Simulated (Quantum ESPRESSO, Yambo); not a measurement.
PbO (P4/nmm), treated twice.

The database entry behind the starting cell differs from later determinations by our own check (c about 1 % long), so it need not match the best structure at ambient conditions.

Symmetry: P4/nmm, No. 129, tetragonal system. Conventional cell: a = 3.960 Å, b = 3.960 Å, c = 5.070 Å, α = 90.00°, β = 90.00°, γ = 90.00°. Pb has 4 O at 2.32 Å nearest. Nearest to O lie 4 Pb at 2.32 Å. Farther neighbours and most contacts between anions are not listed.

```
Pb O
1.0
     3.96000    0.00000    0.00000
     0.00000    3.96000    0.00000
     0.00000    0.00000    5.07000
Pb O
2 2
Direct
  0.00000 0.50000 0.23851
  0.50000 0.00000 0.76149
  0.00000 0.00000 0.00000
  0.50000 0.50000 0.00000
```

The cell and positions come from the Crystallography Open Database and are kept as given unless a step says otherwise. Spin-orbit coupling is left out unless a run names it.

The first (Yambo, G0W0 on PBE, norm-conserving files, 4×4×2 mesh, 145 bands, screening to 149.7 eV, Godby-Needs plasmon pole) moved the gap on the mesh from 1.14 eV to 1.21 eV.

Question: What gap does the second give (Yambo, evGW0 on PBE, norm-conserving files, 4×4×2 mesh, 145 bands, screening to 149.7 eV, Godby-Needs plasmon pole, carried to self-consistency)?

1.26 eV, that is +0.04 eV from the first. Updating the levels in G widens the gap a little.

The 4×4×2 mesh is coarse for this cell, which bears on the long-range parts of exchange and screening.

Where an edge is built on 6p states of lead, bismuth or thallium, scalar-relativistic gaps usually stand too wide, by a few tenths to over one eV.

Wall times in the study that this comes from, which may hold more runs than are used here (PBE, PbO, 4 atoms, cutoff 76 Ry), all on 8 MPI ranks of Intel Xeon 6975P-C (Granite Rapids), shared host:

| program | run | k-mesh | bands | wall time |
| --- | --- | --- | --- | --- |
| Quantum ESPRESSO's pw.x | SCF | 6×6×4 | – | 9.2 s |
| Quantum ESPRESSO's pw.x | states at fixed density | 4×4×2 | 145 | 7.6 s |

Each time is that of one step. Some steps read the files of earlier runs, which need not all be listed here.

[Paths, hosts, dates, memory and timing lines, banners, echoed tables and standing remarks are left out of the program output.]

[Logs are printed without paths, hosts, clocks, repeated set-up lines and the standing remarks that a program may print on its own settings, such as how far it seeks lower states.]

[Runs of the session that timed out or met a known fault of the program may be left out.]

[Hosts, paths, dates, database ids (printed as entryN), source tags and the programs' standing remarks are cut or masked in the printed files.]

[This study's Quantum ESPRESSO runs used version 7.5.]
